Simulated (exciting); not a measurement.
## Electron–core-hole interaction in the Al K spectrum of AlN

Wanted: the near-edge spectrum and the bound core excitons at the Al K edge of AlN.

Main program and level: exciting sodium; X-ray absorption, core-level Bethe-Salpeter equation, exchange and statically screened direct term, Tamm-Dancoff, all-electron LAPW+lo PBE.

Report form: the programs' logs are mostly left out.

## 1. Starting point

Symmetry: F-43m, No. 216, cubic system. Conventional cell: a = 4.368 Å, b = 4.368 Å, c = 4.368 Å, α = 90.00°, β = 90.00°, γ = 90.00°. Nearest to Al lie 4 N at 1.89 Å. Nearest to N lie 4 Al at 1.89 Å. Farther neighbours and most contacts between anions are not listed.

As a file:

```xyz
2
Lattice="0.0000 2.1840 2.1840 2.1840 0.0000 2.1840 2.1840 2.1840 0.0000" Properties=species:S:1:pos:R:3 pbc="T T T"
Al    0.0000    0.0000    0.0000
N     1.0920    1.0920    1.0920
```

Differences between curves are given as r.m.s. difference over r.m.s. height.

## 2. Ground state

The species files are the program's own, with muffin-tin radii set in the input.

Input file input.xml:

```
<input>
  <title>AlN</title>
  <structure speciespath="." autormt="false" epslat="1.0e-5">
    <crystal>
      <basevect>0.0000000000 4.1271496848 4.1271496848</basevect>
      <basevect>4.1271496848 0.0000000000 4.1271496848</basevect>
      <basevect>4.1271496848 4.1271496848 0.0000000000</basevect>
    </crystal>
    <species speciesfile="Al.xml" rmt="2.010">
      <atom coord="0.0000000000 0.0000000000 0.0000000000"/>
    </species>
    <species speciesfile="N.xml" rmt="1.457">
      <atom coord="0.2500000000 0.2500000000 0.2500000000"/>
    </species>
  </structure>
  <groundstate do="fromscratch" xctype="GGA_PBE" ngridk="6 6 6" rgkmax="7" gmaxvr="14" nempty="8" swidth="0.001" maxscl="100" epsengy="1e-5"/>
</input>
```

Command:

```sh
$ OMP_NUM_THREADS=1 mpirun -n 2 exciting
```

The job ended after 16 s (2 MPI ranks of Arm Neoverse V2, shared host).

The mesh shows a gap of 3.33 eV. Core levels (Dirac, from the valence top):

| atom | level | energy (eV) |
| --- | --- | --- |
| Al | 1s1/2 | -1503.1 |
| Al | 2s1/2 | -100.4 |
| N | 1s1/2 | -373.5 |

## 3. A richer basis for the empty states

Each species file gets more local orbitals, built from u and its energy derivative at 0.15 Ha and u at 0.9 Ha.

input.xml is that of step 2.

Input file SPECIES.xml, added lines:

```
<lo l="L">  <!-- L = 0, 1, 2 -->
  <wf matchingOrder="0" trialEnergy="0.1500" searchE="false"/>
  <wf matchingOrder="1" trialEnergy="0.1500" searchE="false"/>
  <wf matchingOrder="0" trialEnergy="0.9000" searchE="false"/>
</lo>
```

Command:

```sh
$ OMP_NUM_THREADS=1 mpirun -n 2 exciting
```

Run time: 15 s. Hardware: 2 MPI ranks.

Against the first ground state the total energy moves by -5 meV an atom and the gap by 0.00 eV.

## 4. Screening, kernels and BSE for Al atom 1

The absorber has 4 N at 1.89 Å (tetrahedral, site symmetry -43m).

input.xml, as its differences from that of step 3:

```diff
@@ -15,3 +15,20 @@
   </structure>
-  <groundstate do="fromscratch" xctype="GGA_PBE" ngridk="6 6 6" rgkmax="7" gmaxvr="14" nempty="8" swidth="0.001" maxscl="100" epsengy="1e-5"/>
+  <groundstate do="skip" xctype="GGA_PBE" ngridk="6 6 6" rgkmax="7" gmaxvr="14" nempty="8" swidth="0.001" maxscl="100" epsengy="1e-5"/>
+  <xs xstype="BSE" ngridk="6 6 6" ngridq="6 6 6" vkloff="0.097 0.273 0.493" rgkmax="7" nempty="15" gqmax="3" lmaxapwwf="5" lmaxemat="2" broad="0.01654" tevout="true">
+    <energywindow intv="54.917 56.534" points="440"/>
+    <screening screentype="full" nempty="29"/>
+    <BSE xas="true" xasspecies="1" xasatom="1" xasedge="K" bsetype="singlet" nstlxas="1 11"/>
+    <qpointset>
+      <qpoint>0 0 0</qpoint>
+    </qpointset>
+    <plan>
+      <doonly task="xsgeneigvec"/>
+      <doonly task="writepmatxs"/>
+      <doonly task="scrgeneigvec"/>
+      <doonly task="scrwritepmat"/>
+      <doonly task="screen"/>
+      <doonly task="scrcoulint"/>
+      <doonly task="exccoulint"/>
+    </plan>
+  </xs>
 </input>
```

Input file input.xml for the last start (plan only):

```
  <plan>
    <doonly task="bse"/>
  </plan>
```

Command:

```sh
$ OMP_NUM_THREADS=1 mpirun -n 2 exciting
$ OMP_NUM_THREADS=2 exciting
```

The job ended after 19 min (2 MPI ranks).

Wall time by task: xsgeneigvec 7 s, writepmatxs 10 s, scrgeneigvec 7.5 s, scrwritepmat 2.1 s, screen 2.8 min, scrcoulint 9.8 min, exccoulint 4.5 min, bse 83 s.

The Al K spectrum of Al atom 1 (energy from the Kohn–Sham onset, core level to the lowest empty state found on the meshes used, 1506.38 eV; the ground-state mesh sets it, and the shifted mesh has its lowest transition 0.26 eV above it; Im ε scaled to the maximum of the singlet run; cut below the end of the band set):

| E (eV) | Im ε |
| --- | --- |
| -3.0 | 0.02 |
| -2.5 | 0.03 |
| -2.0 | 0.04 |
| -1.5 | 0.05 |
| -1.0 | 0.09 |
| -0.5 | 0.21 |
| 0.0 | 0.31 |
| 0.5 | 0.33 |
| 1.0 | 0.37 |
| 1.5 | 0.37 |
| 2.0 | 0.35 |
| 2.5 | 0.33 |
| 3.0 | 0.33 |
| 3.5 | 0.31 |
| 4.0 | 0.32 |
| 4.5 | 0.48 |
| 5.0 | 0.91 |
| 5.5 | 0.96 |
| 6.0 | 0.88 |
| 6.5 | 0.90 |
| 7.0 | 0.83 |
| 7.5 | 0.58 |
| 8.0 | 0.45 |
| 8.5 | 0.39 |
| 9.0 | 0.32 |
| 9.5 | 0.29 |
| 10.0 | 0.30 |
| 10.5 | 0.33 |
| 11.0 | 0.36 |
| 11.5 | 0.34 |
| 12.0 | 0.30 |
| 12.5 | 0.26 |
| 13.0 | 0.23 |
| 13.5 | 0.19 |
| 14.0 | 0.20 |
| 14.5 | 0.23 |
| 15.0 | 0.24 |
| 15.5 | 0.23 |
| 16.0 | 0.22 |
| 16.5 | 0.23 |
| 17.0 | 0.26 |
| 17.5 | 0.33 |
| 18.0 | 0.42 |
| 18.5 | 0.49 |
| 19.0 | 0.43 |
| 19.5 | 0.31 |
| 20.0 | 0.23 |

Maxima (height): 1.3 eV (0.37), 5.3 eV (1.00), 6.6 eV (0.91), 11.1 eV (0.36), 15.0 eV (0.24) and 18.6 eV (0.50).

The Hamiltonian has 4752 rows. The lowest groups of eigenvalues and the brightest ones, on the scale above (the program counts from the shifted mesh's onset, 0.26 eV higher). Core spinors bring spin-forbidden partners, so dark means forbidden by spin or by symmetry, and the shifted mesh splits states that symmetry would keep together:

| energy (eV) | states within 10 meV | relative strength |
| --- | --- | --- |
| -0.308 | 2 | 0.44 |
| -0.240 | 4 | 1.00 |
| 0.123 | 2 | 0.24 |
| 0.133 | 2 | 0.37 |
| 0.163 | 2 | 0.30 |
| 0.323 | 2 | 0.017 |
| 4.845 | 4 | 0.62 |
| 5.103 | 2 | 0.62 |
| 5.220 | 2 | 0.47 |
| 5.267 | 4 | 0.54 |
| 6.676 | 4 | 0.52 |
| 7.206 | 4 | 0.60 |

## 5. Independent particles

input.xml, as its differences from that of step 4:

```diff
@@ -19,3 +19,3 @@
     <screening screentype="full" nempty="29"/>
-    <BSE xas="true" xasspecies="1" xasatom="1" xasedge="K" bsetype="singlet" nstlxas="1 11"/>
+    <BSE xas="true" xasspecies="1" xasatom="1" xasedge="K" bsetype="IP" nstlxas="1 11"/>
     <qpointset>
@@ -24,9 +24,3 @@
     <plan>
-      <doonly task="xsgeneigvec"/>
-      <doonly task="writepmatxs"/>
-      <doonly task="scrgeneigvec"/>
-      <doonly task="scrwritepmat"/>
-      <doonly task="screen"/>
-      <doonly task="scrcoulint"/>
-      <doonly task="exccoulint"/>
+      <doonly task="bse"/>
     </plan>
```

Command:

```sh
$ OMP_NUM_THREADS=2 exciting
```

The job ended after 1.5 s (2 threads).

Maxima (height): 3.5 eV (0.15), 9.4 eV (0.74), 12.4 eV (0.56) and 15.5 eV (0.34). The spectrum differs from the singlet run by 76 % r.m.s. Moving the earlier curve by +3.5 eV leaves 35 %. The highest maximum lies at 9.4 eV (0.74), against 5.3 eV (1.00).

## 6. Exchange alone

input.xml, as its differences from that of step 5:

```diff
@@ -19,3 +19,3 @@
     <screening screentype="full" nempty="29"/>
-    <BSE xas="true" xasspecies="1" xasatom="1" xasedge="K" bsetype="IP" nstlxas="1 11"/>
+    <BSE xas="true" xasspecies="1" xasatom="1" xasedge="K" bsetype="RPA" nstlxas="1 11"/>
     <qpointset>
```

Command:

```sh
$ OMP_NUM_THREADS=2 exciting
```

The job ended after 81 s (2 threads).

Maxima (height): 3.5 eV (0.15), 9.4 eV (0.74), 12.4 eV (0.56) and 15.5 eV (0.34). The spectrum is that of the independent-particle run within 1 %.

## 7. Ground state with other settings

In this try the input is made faulty on purpose, to show what that does.

Input file input.xml:

```
<input>
  <title>AlN</title>
  <structure speciespath="." autormt="false" epslat="1.0e-5">
    <crystal>
      <basevect>0.0000000000 4.1271496848 4.1271496848</basevect>
      <basevect>4.1271496848 0.0000000000 4.1271496848</basevect>
      <basevect>4.1271496848 4.1271496848 0.0000000000</basevect>
    </crystal>
    <species speciesfile="Al.xml" rmt="2.010">
      <atom coord="0.0000000000 0.0000000000 0.0000000000"/>
    </species>
    <species speciesfile="N.xml" rmt="1.457">
      <atom coord="0.2500000000 0.2500000000 0.2500000000"/>
    </species>
  </structure>
  <groundstate do="fromscratch" xctype="GGA_PBE" ngridk="6 6 6" rgkmax="7" gmaxvr="14" nempty="8" swidth="0.001" maxscl="3" epsengy="1e-5"/>
</input>
```

SPECIES.xml, added lines is that of step 3.

Command:

```sh
$ OMP_NUM_THREADS=1 mpirun -n 2 exciting
```

Run time: 4.5 s. Hardware: 2 MPI ranks.

The fault put into the input: the self-consistent loop is cut at three steps.

## 8. From independent particles to the full kernel

| level | curve passes 0.15 (eV) | highest maximum (eV) | its height |
| --- | --- | --- | --- |
| IP | 5.8 | 9.4 | 0.74 |
| RPA | 5.8 | 9.4 | 0.74 |
| singlet | -0.6 | 5.3 | 1.00 |

| E (eV) | IP | RPA | singlet |
| --- | --- | --- | --- |
| -3.0 | 0.01 | 0.01 | 0.02 |
| -2.0 | 0.01 | 0.01 | 0.04 |
| -1.0 | 0.01 | 0.01 | 0.09 |
| 0.0 | 0.03 | 0.03 | 0.31 |
| 1.0 | 0.06 | 0.06 | 0.37 |
| 2.0 | 0.10 | 0.10 | 0.35 |
| 3.0 | 0.15 | 0.15 | 0.33 |
| 4.0 | 0.14 | 0.14 | 0.32 |
| 5.0 | 0.09 | 0.09 | 0.91 |
| 6.0 | 0.19 | 0.19 | 0.88 |
| 7.0 | 0.26 | 0.26 | 0.83 |
| 8.0 | 0.47 | 0.47 | 0.45 |
| 9.0 | 0.70 | 0.70 | 0.32 |
| 10.0 | 0.60 | 0.60 | 0.30 |
| 11.0 | 0.44 | 0.44 | 0.36 |
| 12.0 | 0.53 | 0.52 | 0.30 |
| 13.0 | 0.54 | 0.54 | 0.23 |
| 14.0 | 0.38 | 0.39 | 0.20 |
| 15.0 | 0.32 | 0.32 | 0.24 |
| 16.0 | 0.33 | 0.33 | 0.22 |
| 17.0 | 0.24 | 0.24 | 0.26 |
| 18.0 | 0.16 | 0.16 | 0.42 |
| 19.0 | 0.17 | 0.17 | 0.43 |
| 20.0 | 0.30 | 0.30 | 0.23 |

## 9. Summary of results

```json
{
 "absorber and edge": "Al K, atom 1",
 "surroundings": "4 N at 1.89 Å (tetrahedral, site symmetry -43m)",
 "first bright state": "-0.31 eV from the Kohn–Sham onset, on this mesh",
 "highest maximum": "5.3 eV",
 "cost of the BSE run": "19 min on 2 MPI ranks of Arm Neoverse V2, shared host; the last task ran on as many threads"
}
```

Is a core exciton bound? Undecided on this mesh: the first bright state (over 5 % of the brightest) lies at -0.31 eV from the Kohn–Sham onset and at -0.57 eV from the lowest bare transition of its own mesh. Exchange alone changes the independent-particle spectrum by 0.3 % r.m.s. Binding energies aren't converged on 216 k points. Exchange and the short-range direct term aren't converged in the kernel cutoff. The zero comes from the unshifted 6×6×6 ground-state mesh; it is exact only where the band minimum lies on that mesh. The Kohn–Sham onset, 1506 eV, is no photon energy (tabulated edge of the element: 1559 eV): the scale needs a rigid shift. No quasiparticle correction widens the gap or stretches the bands. Vibrations and energy-dependent lifetimes are left out. The structure is a Materials Project entry, computed there, and may be a hypothetical form.

[Logs are printed without paths, hosts, clocks, repeated set-up lines and the standing remarks that a program may print on its own settings, such as how far it seeks lower states.]

[Hosts, paths, dates, database ids (printed as entryN), source tags and the programs' standing remarks are cut or masked in the printed files.]
